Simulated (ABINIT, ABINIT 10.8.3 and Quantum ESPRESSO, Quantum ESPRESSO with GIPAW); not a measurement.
# NMR shieldings of RbCl in space group Pm-3m by two methods

Wanted: shieldings of RbCl in space group Pm-3m from two unrelated programs, to see how far they agree.

Method: DFT, plane-wave PAW; levels as the steps name them, in ABINIT 10.8.3 and Quantum ESPRESSO with GIPAW.

**1. The starting structure**

The structure is cubic, space group Pm-3m (No. 221). Conventional cell: a = 3.740 Å, b = 3.740 Å, c = 3.740 Å, α = 90.00°, β = 90.00°, γ = 90.00°. Nearest to Rb lie 8 Cl at 3.24 Å. Cl has 8 Rb at 3.24 Å nearest. Farther neighbours and most contacts between anions are not listed.

**2. GIPAW: ground state**

GIPAW goes first: it uses the crystal's symmetry and gives all sites in one run.

A patched development version of Quantum ESPRESSO; PAW files made with ld1.x from the pslibrary 1.0.0 recipes.

Contents of scf.in:

```
&control
  calculation = 'scf'
  prefix = 'x'
  outdir = './tmp/'
  pseudo_dir = './'
/
&system
  ibrav = 0
  nat = 2
  ntyp = 2
  ecutwfc = 55
  ecutrho = 330
  nbnd = 10
/
&electrons
  conv_thr = 1.0d-10
  mixing_beta = 0.7
  electron_maxstep = 100
/
ATOMIC_SPECIES
  Rb 85.468 Rb.pbe-spn-kjpaw_psl.1.0.0-gipaw.UPF
  Cl 35.450 Cl.pbe-n-kjpaw_psl.1.0.0-gipaw.UPF
CELL_PARAMETERS angstrom
  3.74000000 0.00000000 0.00000000
  0.00000000 3.74000000 0.00000000
  0.00000000 0.00000000 3.74000000
ATOMIC_POSITIONS crystal
  Rb 0.00000000 0.00000000 0.00000000
  Cl 0.50000000 0.50000000 0.50000000
K_POINTS automatic
  7 7 7 0 0 0
```

Run with:

```bash
$ mpirun -np 8 pw.x -nk 8 -in scf.in > scf.out
```

Numbers of over 12 decimals in the logs are rounded to 6 here.

The log of the run:

```text
using ibrav=0 with symmetry is DISCOURAGED, use correct ibrav instead

     bravais-lattice index     =            0
     lattice parameter (alat)  =       7.0676  a.u.
     unit-cell volume          =     353.0298 (a.u.)^3
     number of atoms/cell      =            2
     number of atomic types    =            2
     number of electrons       =        16.00
     number of Kohn-Sham states=           10
     kinetic-energy cutoff     =      55.0000  Ry
     charge density cutoff     =     330.0000  Ry
     scf convergence threshold =      1.0E-10
     mixing beta               =       0.7000
     number of iterations used =            8  plain     mixing
     Exchange-correlation= SLA-PW-PBX-PBC
                           (   1   4   3   4   0   0   0)
[...]
Rb                9.00    85.46800     Rb( 1.00)
     Cl                7.00    35.45000     Cl( 1.00)

     48 Sym. Ops., with inversion, found
[...]
number of k points=    20
[...]
Dense  grid:    35729 G-vectors     FFT dimensions: (  45,  45,  45)

     Smooth grid:    19549 G-vectors     FFT dimensions: (  36,  36,  36)

     Check: negative core charge=   -0.000002

     Initial potential from superposition of free atoms

     starting charge      15.9772, renormalised to      16.0000
     Starting wfcs are   12 randomized atomic wfcs

     Self-consistent Calculation

     iteration #  1     ecut=    55.00 Ry     beta= 0.70
     Davidson diagonalization with overlap
     ethr =  1.00E-02,  avg # of iterations =  5.6

     Threshold (ethr) on eigenvalues was too large:
     Diagonalizing with lowered threshold

     Davidson diagonalization with overlap
     ethr =  4.54E-04,  avg # of iterations =  2.4

     total energy              =    -319.48594582 Ry
     estimated scf accuracy    <       0.06833253 Ry

     iteration #  2     ecut=    55.00 Ry     beta= 0.70
     Davidson diagonalization with overlap
     ethr =  4.27E-04,  avg # of iterations =  2.5

     total energy              =    -319.50824011 Ry
     estimated scf accuracy    <       0.01955926 Ry

     iteration #  3     ecut=    55.00 Ry     beta= 0.70
[...]
total energy              =    -319.51184856 Ry
     estimated scf accuracy    <       0.00029506 Ry

[...]
total energy              =    -319.51193617 Ry
[...]
iteration #  9     ecut=    55.00 Ry     beta= 0.70
     Davidson diagonalization with overlap
     ethr =  6.89E-13,  avg # of iterations =  4.3

     total energy              =    -319.51193617 Ry
     estimated scf accuracy    <          2.8E-10 Ry

     iteration # 10     ecut=    55.00 Ry     beta= 0.70
     Davidson diagonalization with overlap
     ethr =  6.89E-13,  avg # of iterations =  2.5

     The highest empty levels of an scf can be off by 1 eV or more

     End of self-consistent calculation
     [one-electron energies left out]

     highest occupied, lowest unoccupied level (ev):     4.0163    9.8012

!    total energy              =    -319.51193617 Ry
     total all-electron energy =     -6885.724164 Ry
     estimated scf accuracy    <          8.8E-12 Ry

     The total energy is the sum of the following terms:
     one-electron contribution =      -6.57597172 Ry
     hartree contribution      =      11.39905090 Ry
     xc contribution           =     -30.35277378 Ry
     ewald contribution        =     -66.48568393 Ry
     one-center paw contrib.   =    -227.49655763 Ry

     convergence has been achieved in  10 iterations
[...]
JOB DONE.
```

Wall time 7.3 s (8 MPI ranks of Arm Neoverse N1, shared host); peak memory 0.7 GiB.

**3. GIPAW: response**

Contents of nmr.in:

```
&inputgipaw
  job = 'nmr'
  prefix = 'x'
  tmp_dir = './tmp/'
  restart_mode = 'from_scratch'
  verbosity = 'low'
  q_gipaw = 0.01
  spline_ps = .true.
  conv_threshold = 1.0d-11
  use_nmr_macroscopic_shape = .false.
  pawproj(1) = .true.
  pawproj(2) = .true.
/
```

Run with:

```bash
$ mpirun -np 8 gipaw.x -in nmr.in > nmr.out
```

The log of the run:

```text
[banner, memory and clock lines left out]
[a note of our patched build left out]

     Parallelizing q-star over 1 images

     IMPORTANT: XC functional enforced from input :
     Exchange-correlation= PBE
                           (   1   4   3   4   0   0   0)
     Any further DFT definition will be discarded
     Please, verify this is what you really want

     Check: negative core charge=   -0.000002
[...]
projs nearly linearly dependent: l=0  n1,n2= 1, 2  s=  0.99581283
[...]
alpha_pv=     48.5900 eV

     spline_ps is .false., expect some extrapolation errors

     q-space interpolation up to    66.00 Rydberg

     GIPAW job: nmr
     NMR macroscopic correction: no
[...]
Computing the magnetic susceptibility     isolve=0    ethr=  0.1000E-10
     Starting from scratch
     k-point #    1 of    20      pool #  1    cpu time:       0.8
[...]
End of magnetic susceptibility calculation

     f-sum rule (1st term):
           -17.7920          0.0000          0.0000
             0.0000        -17.7920          0.0000
             0.0000          0.0000        -17.7920

     f-sum rule (2nd term):
            -0.1837          0.0000          0.0000
             0.0000         -0.1837          0.0000
             0.0000          0.0000         -0.1837

     f-sum rule (should be   -17.9754):
           -17.9757          0.0000          0.0000
             0.0000        -17.9757          0.0000
             0.0000          0.0000        -17.9757

[... susceptibilities left out ...]
     Contributions to the NMR chemical shifts: -------------------------------

     Macroscopic shape contribution in ppm:                    0.00
             0.0000          0.0000          0.0000
             0.0000          0.0000          0.0000
             0.0000          0.0000          0.0000

     Core contribution in ppm:

     Atom  1  Rb  pos: (  0.000000  0.000000  0.000000)  core sigma:        3328.08
     Atom  2  Cl  pos: (  0.500000  0.500000  0.500000)  core sigma:        1050.85

     Bare contribution in ppm:

     Atom  1  Rb  pos: (  0.000000  0.000000  0.000000)  bare sigma:          99.48
[...]
Atom  2  Cl  pos: (  0.500000  0.500000  0.500000)  bare sigma:          67.39
[...]
Diamagnetic contribution in ppm:

     Atom  1  Rb  pos: (  0.000000  0.000000  0.000000)  dia sigma:         -15.98
[...]
Atom  2  Cl  pos: (  0.500000  0.500000  0.500000)  dia sigma:          -8.15
[...]
Paramagnetic contribution in ppm:

     Atom  1  Rb  pos: (  0.000000  0.000000  0.000000)  para sigma:       -1179.44
[...]
Atom  2  Cl  pos: (  0.500000  0.500000  0.500000)  para sigma:        -478.47
[...]
Paramagnetic US occ-occ contribution in ppm:

     Atom  1  Rb  pos: (  0.000000  0.000000  0.000000)  para_oo sigma:          -1.17
[...]
Atom  2  Cl  pos: (  0.500000  0.500000  0.500000)  para_oo sigma:          -0.05
[...]
Paramagnetic US L_R Q_R contribution in ppm:

     Atom  1  Rb  pos: (  0.000000  0.000000  0.000000)  para_lq sigma:         730.71
[...]
Atom  2  Cl  pos: (  0.500000  0.500000  0.500000)  para_lq sigma:         158.07
[...]
Total NMR chemical shifts in ppm: ---------------------------------------
     (adopting the Simpson convention for anisotropy and asymmetry)-----------

     Atom  1  Rb  pos: (  0.000000  0.000000  0.000000)  Total sigma:        2961.68
[...]
Rb      1    anisotropy:      0.00    eta:    0.0000
[...]
Atom  2  Cl  pos: (  0.500000  0.500000  0.500000)  Total sigma:         789.63
[...]
Cl      2    anisotropy:      0.00    eta:    0.0000
[...]
```

Run time: 39 s. Hardware: 8 MPI ranks; peak memory 0.51 GiB; 5.2 min of CPU time.

**4. Converse method: dipole on Rb1; PBE, zora 0, 25 Ha, 6×6×6 (shifted)**

A nuclear dipole of one atomic unit is put on one atom. The ground state with the dipole is followed by the k-derivatives of the wave functions, and the induced orbital moment, with its sign turned, is the shielding tensor applied to the dipole's direction; the site's symmetry gives the rest. The dipole breaks time reversal, so the whole zone is sampled. JTH 2.0 datasets hold the cores' Lamb term.

Contents of run.abi:

```
ndtset 2
acell 3*1.0 Angstrom
rprim
  3.74000000 0.00000000 0.00000000
  0.00000000 3.74000000 0.00000000
  0.00000000 0.00000000 3.74000000
natom 2
ntypat 2
znucl 37 17
typat 1 2
xred
  0.00000000 0.00000000 0.00000000
  0.50000000 0.50000000 0.50000000
pseudos "Rb_PBE_JTH.xml, Cl_PBE_JTH.xml"
ecut 25
pawecutdg 50
pawovlp -1
kptopt 3
ngkpt 6 6 6
nshiftk 1
shiftk 0.5 0.5 0.5
nband 8
occopt 1
nsym 1
symmorphi 0
istwfk *1
chkprim 0
chksymbreak 0
chksymtnons 0
optforces 0
optstress 0
pawcpxocc 2
usexcnhat 0
paral_atom 0
paral_kgb 0
prtden 0
prteig 0
prtebands 0
prtgsr 0
natnd 1
iatnd 1
atndlist 1 0 0
tolvrs1 1d-11
nstep1 50
rfddk2 1
rfdir2 1 1 1
iscf2 -3
getwfk2 -1
orbmag2 2
tolwfr2 1d-18
nstep2 30
prtwf2 0
```

Run with:

```bash
$ abinit run.abi > log
```

The log of the run:

```text
DATASET    1 : space group P1 (#  1); Bravais aP (primitive triclinic)
[...]
Values of the parameters that define the memory need for DATASET  1.
     intxc =       0    ionmov =       0      iscf =      17    lmnmax =      13
     lnmax =       5     mgfft =      32  mpssoang =       3    mqgrid =    3001
     natom =       2  nloc_mem =       2    nspden =       1   nspinor =       1
    nsppol =       1      nsym =       1    n1xccc =       1    ntypat =       2
    occopt =       1   xclevel =       2
       mpw =        2134          nfft =       32768          nkpt =         216
 PAW method is used; the additional fine FFT grid is defined by:
   mgfftf=        48    nfftf =    110592
[...]
DATASET    2 : space group P1 (#  1); Bravais aP (primitive triclinic)
[...]
Values of the parameters that define the memory need for DATASET  2 (RF).
     intxc =       0      iscf =      -3    lmnmax =      13     lnmax =       5
     mgfft =      32  mpssoang =       3    mqgrid =    3001     natom =       2
  nloc_mem =       2    nspden =       1   nspinor =       1    nsppol =       1
      nsym =       1    n1xccc =       1    ntypat =       2    occopt =       1
   xclevel =       2
      nfft =       32768          nkpt =         216
[...]
acell      1.8897261259E+00  1.8897261259E+00  1.8897261259E+00 Bohr
              amu      8.54678000E+01  3.54527000E+01
         atndlist      1.0000000000E+00  0.0000000000E+00  0.0000000000E+00
[...]
ecut      2.50000000E+01 Hartree
           getwfk1          0
           getwfk2         -1
            iatnd        1    0
             iscf1         17
             iscf2         -3
              ixc     -101130
           jdtset        1    2
     [kpt list left out]
           kptopt           3
         kptrlatt        6    0    0      0    6    0      0    0    6
[...]
natnd           1
            natom           2
            nband           8
           ndtset           2
            ngfft          32      32      32
          ngfftdg          48      48      48
             nkpt         216
            nstep1         50
            nstep2         30
             nsym           1
           ntypat           2
        nucdipmom      1.0000000000E+00  0.0000000000E+00  0.0000000000E+00
[...]
occ      2.000000  2.000000  2.000000  2.000000  2.000000  2.000000
[...]
optforces           0
        optstress           0
           orbmag1          0
           orbmag2          2
        pawcpxocc           2
        pawecutdg      5.00000000E+01 Hartree
          pawovlp     -1.0000000000E+00
[...]
rfddk1          0
            rfddk2          1
            rprim      3.7400000000E+00  0.0000000000E+00  0.0000000000E+00
[...]
shiftk      5.00000000E-01  5.00000000E-01  5.00000000E-01
          spgroup           1
        symmorphi           0
           tolvrs1     1.00000000E-11
           tolvrs2     0.00000000E+00
           tolwfr1     0.00000000E+00
           tolwfr2     1.00000000E-18
            typat      1  2
        usexcnhat           0
           useylm           1
     [wtk list left out]
[...]
xred      0.0000000000E+00  0.0000000000E+00  0.0000000000E+00
[...]
znucl       37.00000   17.00000
[...]
dimensions: {natom: 2, nkpt: 216, mband: 8, nsppol: 1, nspinor: 1, nspden: 1, mpw: 2134, }
cutoff_energies: {ecut:  25.0, pawecutdg:  50.0, }
electrons: {nelect:   1.60000000E+01, charge:   0.00000000E+00, occopt:   1.00000000E+00, tsmear:   1.00000000E-02, }
[...]
Unit cell volume ucvol=  3.5302983E+02 bohr^3
[...]
Coarse grid specifications (used for wave-functions):
[...]
Fine grid specifications (used for densities):
[...]
8.69877870E+02                                ecore*ucvol(ha*bohr**3)
[...]
solver: {iscf: 17, nstep: 50, nline: 4, wfoptalg: 10, }
tolerances: {tolvrs: 1.00E-11, }
[...]
ETOT  1  -39.616324157939    -3.962E+01 2.328E-01 2.228E+00
 ETOT  2  -39.639207677204    -2.288E-02 9.508E-06 5.182E-01
 ETOT  3  -39.638541536121     6.661E-04 8.662E-07 1.834E-01
 ETOT  4  -39.638257701232     2.838E-04 5.794E-06 7.095E-03
 ETOT  5  -39.638284745377    -2.704E-05 7.366E-07 7.423E-04
 ETOT  6  -39.638287278596    -2.533E-06 3.686E-08 6.769E-05
 ETOT  7  -39.638287352514    -7.392E-08 1.865E-09 2.004E-05
 ETOT  8  -39.638287285394     6.712E-08 2.261E-09 5.750E-07
 ETOT  9  -39.638287286593    -1.199E-09 9.140E-11 3.951E-08
 ETOT 10  -39.638287286578     1.554E-11 1.260E-12 1.091E-09
 ETOT 11  -39.638287286577     5.116E-13 2.244E-13 9.677E-11
 ETOT 12  -39.638287286577    -1.634E-13 1.978E-14 1.152E-11
 ETOT 13  -39.638287286577     3.482E-13 8.177E-16 1.883E-12

 At SCF step   13       nres2   =  1.88E-12 < tolvrs=  1.00E-11 =>converged.
[...]
comment   : Summary of ground state results
[...]
etotal    :  -3.96382873E+01
entropy   :   0.00000000E+00
[...]
f-sum rule ratio=    1.1507309195E+00
 Expectation of eigenvalue derivatives (hartree) for nkpt= 216  k points:
  (in case of degenerate eigenvalues, averaged derivative)
 [levels by k-point left out]

 Nine components of 2nd-order total energy (hartree) are
 1,2,3: 0th-order hamiltonian combined with 1st-order wavefunctions
     kin0=   2.60184825E+01 eigvalue=   2.87791319E+00  local=  -1.82557693E+01  nclr dpl0=  -2.19021085E-07
 4,5,6: 1st-order hamiltonian combined with 1st and 0th-order wfs
     kin1=  -2.91033216E+01  Hartree=   0.00000000E+00     xc=   0.00000000E+00  nclr dpl1=   0.00000000E+00
 7,8,9: eventually, occupation + non-local contributions
    edocc=   0.00000000E+00     enl0=   1.99698023E+00   enl1=   3.35105617E+00
 10: eventually, PAW "on-site" Hxc contribution: epaw1=   0.00000000E+00
 1-10 gives the relaxation energy (to be shifted if some occ is /=2.0)
   erelax=  -1.31146590E+01
 11 Contribution from 1st-order change of wavefunctions overlap
 eovl1 =  -2.38526301E-01
  No Ewald or frozen-wf contrib.: the relaxation energy is the total one
 2DEtotal=   -0.1311465902E+02 Ha. Also 2DEtotal=   -0.356868051985E+03 eV
    (  non-var. 2DEtotal :   -1.3114659018E+01 Ha)
[...]
symkpt : not enough symmetry to change the number of k points.

 Initialisation of the first-order wave-functions :
  ireadwf=   0
[...]
solver: {iscf: -3, nstep: 30, nline: 4, wfoptalg: 10, }
tolerances: {tolwfr: 1.00E-18, }
[...]
ETOT  8  -13.114665774350      4.086E-14 3.013E-18 0.000E+00
 ETOT  9  -13.114665774350     -3.553E-15 9.984E-19 0.000E+00

 At SCF step    9   max residual=  9.98E-19 < tolwfr=  1.00E-18 =>converged.
[...]
----iterations are completed or convergence reached----
[...]
f-sum rule ratio=    1.1507309199E+00
 Expectation of eigenvalue derivatives (hartree) for nkpt= 216  k points:
  (in case of degenerate eigenvalues, averaged derivative)
 [levels by k-point left out]

 Nine components of 2nd-order total energy (hartree) are
 1,2,3: 0th-order hamiltonian combined with 1st-order wavefunctions
     kin0=   2.60185148E+01 eigvalue=   2.87791397E+00  local=  -1.82557812E+01  nclr dpl0=  -3.39298271E-07
 4,5,6: 1st-order hamiltonian combined with 1st and 0th-order wfs
     kin1=  -2.91033216E+01  Hartree=   0.00000000E+00     xc=   0.00000000E+00  nclr dpl1=  -2.13137487E-10
 7,8,9: eventually, occupation + non-local contributions
    edocc=   0.00000000E+00     enl0=   1.99696711E+00   enl1=   3.35104141E+00
 10: eventually, PAW "on-site" Hxc contribution: epaw1=   0.00000000E+00
 1-10 gives the relaxation energy (to be shifted if some occ is /=2.0)
   erelax=  -1.31146658E+01
 11 Contribution from 1st-order change of wavefunctions overlap
 eovl1 =  -2.38525675E-01
  No Ewald or frozen-wf contrib.: the relaxation energy is the total one
 2DEtotal=   -0.1311466577E+02 Ha. Also 2DEtotal=   -0.356868235873E+03 eV
    (  non-var. 2DEtotal :   -1.3114665775E+01 Ha)
[...]
symkpt : not enough symmetry to change the number of k points.

 Initialisation of the first-order wave-functions :
  ireadwf=   0
[...]
solver: {iscf: -3, nstep: 30, nline: 4, wfoptalg: 10, }
tolerances: {tolwfr: 1.00E-18, }
[...]
ETOT  2  -13.114639211458     -9.394E-03 3.911E-05 0.000E+00
 ETOT  3  -13.114665664793     -2.645E-05 1.096E-07 0.000E+00
 ETOT  4  -13.114665764380     -9.959E-08 5.235E-10 0.000E+00
 ETOT  5  -13.114665764820     -4.395E-10 2.251E-12 0.000E+00
 ETOT  6  -13.114665764822     -2.228E-12 2.816E-14 0.000E+00
 ETOT  7  -13.114665764822     -1.759E-13 2.118E-16 0.000E+00
 ETOT  8  -13.114665764822      1.030E-13 3.013E-18 0.000E+00
 ETOT  9  -13.114665764822     -3.553E-15 9.984E-19 0.000E+00

 At SCF step    9   max residual=  9.98E-19 < tolwfr=  1.00E-18 =>converged.
[...]
----iterations are completed or convergence reached----
[...]
f-sum rule ratio=    1.1507309206E+00
 Expectation of eigenvalue derivatives (hartree) for nkpt= 216  k points:
  (in case of degenerate eigenvalues, averaged derivative)
 [levels by k-point left out]

 Nine components of 2nd-order total energy (hartree) are
 1,2,3: 0th-order hamiltonian combined with 1st-order wavefunctions
     kin0=   2.60185149E+01 eigvalue=   2.87791394E+00  local=  -1.82557812E+01  nclr dpl0=  -3.39298280E-07
 4,5,6: 1st-order hamiltonian combined with 1st and 0th-order wfs
     kin1=  -2.91033216E+01  Hartree=   0.00000000E+00     xc=   0.00000000E+00  nclr dpl1=  -2.13132975E-10
 7,8,9: eventually, occupation + non-local contributions
    edocc=   0.00000000E+00     enl0=   1.99696713E+00   enl1=   3.35104145E+00
 10: eventually, PAW "on-site" Hxc contribution: epaw1=   0.00000000E+00
 1-10 gives the relaxation energy (to be shifted if some occ is /=2.0)
   erelax=  -1.31146658E+01
 11 Contribution from 1st-order change of wavefunctions overlap
 eovl1 =  -2.38525675E-01
  No Ewald or frozen-wf contrib.: the relaxation energy is the total one
 2DEtotal=   -0.1311466576E+02 Ha. Also 2DEtotal=   -0.356868235614E+03 eV
    (  non-var. 2DEtotal :   -1.3114665766E+01 Ha)
[...]
Orbital magnetic moment computed with DFPT derivative wavefunctions

 Orbital magnetic moment, Cartesian directions :
 -2.94694629E-03 -2.55425315E-10 -4.94682201E-10

 Chern vector, Cartesian directions :
 -9.38598018E-09 -1.58971635E-14 -4.05745059E-12

 Orbital magnetic moment, term-by-term breakdown :
     rho(1) CC :  -1.85403362E-03  2.27291937E-11 -4.35718463E-10
    rho(1) VV1 :   6.00833590E-04 -8.50079681E-13  9.19613373E-13
    rho(1) VV2 :  -3.61202807E-05 -1.34024812E-12 -1.63247026E-12
     rho(0) NL :   3.64346705E-03 -3.62646410E-10 -4.12328709E-11
   <L_R> terms :  -1.99649940E-03  8.66809620E-11 -1.70184586E-11
 <A0.An> terms :   2.34859938E-05  1.26747563E-15  4.48253338E-16
    Lamb terms :  -3.32807964E-03  0.00000000E+00  0.00000000E+00
 Chern vector, term-by-term breakdown :
  Ch CC :   4.53767461E-06 -2.14067943E-15 -4.02284954E-12
 Ch vv1 :  -4.54706059E-06 -1.37564799E-14 -3.46010581E-14
 Ch vv2 :   1.79994501E-21 -4.13968861E-21  3.17938766E-21
[...]
---- first-order wavefunction calculations are completed ----

 respfn : d/dk was computed, but no 2DTE, so no DDB output.

== END DATASET(S) ==

[key lines of the parts left out:]
Total energy DC (eV): -9.36850480136280E+04
```

Along the dipole the shielding is 2946.9 ppm. The Chern vector, which should vanish, has length 9.4e-09.

(Continued in part 2 of 2.)

[Banner, clock, file and dataset-listing lines were taken out of the logs.]

[Logs are printed without paths, hosts, clocks, repeated set-up lines and the standing remarks that a program may print on its own settings, such as how far it seeks lower states.]

[Hosts, paths, dates, database ids (printed as entryN), source tags and the programs' standing remarks are cut or masked in the printed files.]

[This study's Quantum ESPRESSO runs used a patched development version (8.0dev).]
